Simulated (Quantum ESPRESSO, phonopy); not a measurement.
## CaF2: static energy against volume, fitted and tested on a withheld row

System: CaF2, 1 Ca and 2 F in the cell, space group Fm-3m. From the study “CaF2 (Fm-3m): a volume series of phonon spectra”.

Method: DFT PBE, scalar-relativistic, plane waves, GBRV ultrasoft pseudopotentials (Quantum ESPRESSO 7.5). Settings shared by all rows: cutoff 45 Ry. The q-mesh is coarse, and the expansion can converge slowly with it.

Computed values, one withheld:

```tsv
volume (Å³/atom)	static energy (meV/atom)
13.512	3.34
13.721	?
13.93	0.00
14.139	0.68
14.348	2.77
14.627	7.55
```

Q: Fit the rows given and predict the static energy at volume = 13.721 Å³/atom.

**Law.** Energy against volume follows the Birch–Murnaghan form, which is a polynomial in the Eulerian strain: second order (which fixes B′ at 4), a parabola in t = (V/14.139)^(−2/3) − 1. In symbols, E = c0 + c1 t + c2 t², with static energy in meV/atom.

**Fit.** Least squares on 5 rows gives c0 = 0.67975, c1 = -141.338 and c2 = 7423.41.

```tsv
volume (Å³/atom)	t	computed	fit	computed − fit
13.512	0.030701	3.34	3.337	0.003
13.93	0.0099775	0.00	0.009	-0.009
14.139	0	0.68	0.680	0.000
14.348	-0.0097347	2.77	2.759	0.011
14.627	-0.022368	7.55	7.555	-0.005
```

The slope vanishes at t = 0.00952, so the minimum lies at V = 14.139 × (1 + t)^(−3/2) = 13.94 Å³/atom. There B = V d²E/dV² = (4/9)(1 + t)² (d²E/dt²) / V = 77.3 GPa.

**Prediction.** At volume = 13.721 Å³/atom, t = 0.020208, so the law predicts 0.855 meV/atom. The computed value is 0.84 meV/atom, 0.015 below the prediction. The row lies between fitted rows, so this is an interpolation. The miss is 2.2 times the rms residual of the fit, 0.007.

Measured cost of this study's runs, whether or not they are used above (PBE, CaF2, cutoff 45 Ry), on shared hosts:

| program | run | atoms | k-mesh | supercell | hardware | runs | wall time |
| --- | --- | --- | --- | --- | --- | --- | --- |
| Quantum ESPRESSO's pw.x | SCF | 3 | 6×6×6 | – | 4 MPI ranks of Arm Neoverse N1 | 1 | 4 s |
| Quantum ESPRESSO's pw.x | cell relaxation | 3 | 8×8×8 | – | 4 MPI ranks of Arm Neoverse N1 | 1 | 31 s |
| Quantum ESPRESSO's pw.x | SCF | 3 | 8×8×8 | – | 4 MPI ranks of Arm Neoverse N1 | 6 | 7 to 9.3 s each |
| Quantum ESPRESSO's ph.x | phonons by linear response | 3 | 8×8×8 | – | 4 MPI ranks of Arm Neoverse N1 | 6 | 1.9 to 2.1 min each |
| Quantum ESPRESSO's pw.x | SCF | 24 in the unit cell | 3×3×3 | 2×2×2 | 2 MPI ranks of Arm Neoverse N1 | 7 | 5.8 to 7.8 min each |

Each time is that of one step. Some steps read the files of earlier runs, which need not all be listed here.

[Logs are printed without paths, hosts, clocks, repeated set-up lines and the standing remarks that a program may print on its own settings, such as how far it seeks lower states.]

[Hosts, paths, dates, database ids (printed as entryN), source tags and the programs' standing remarks are cut or masked in the printed files.]

[A step with changed settings may run another functional than the one named; its input shows which.]
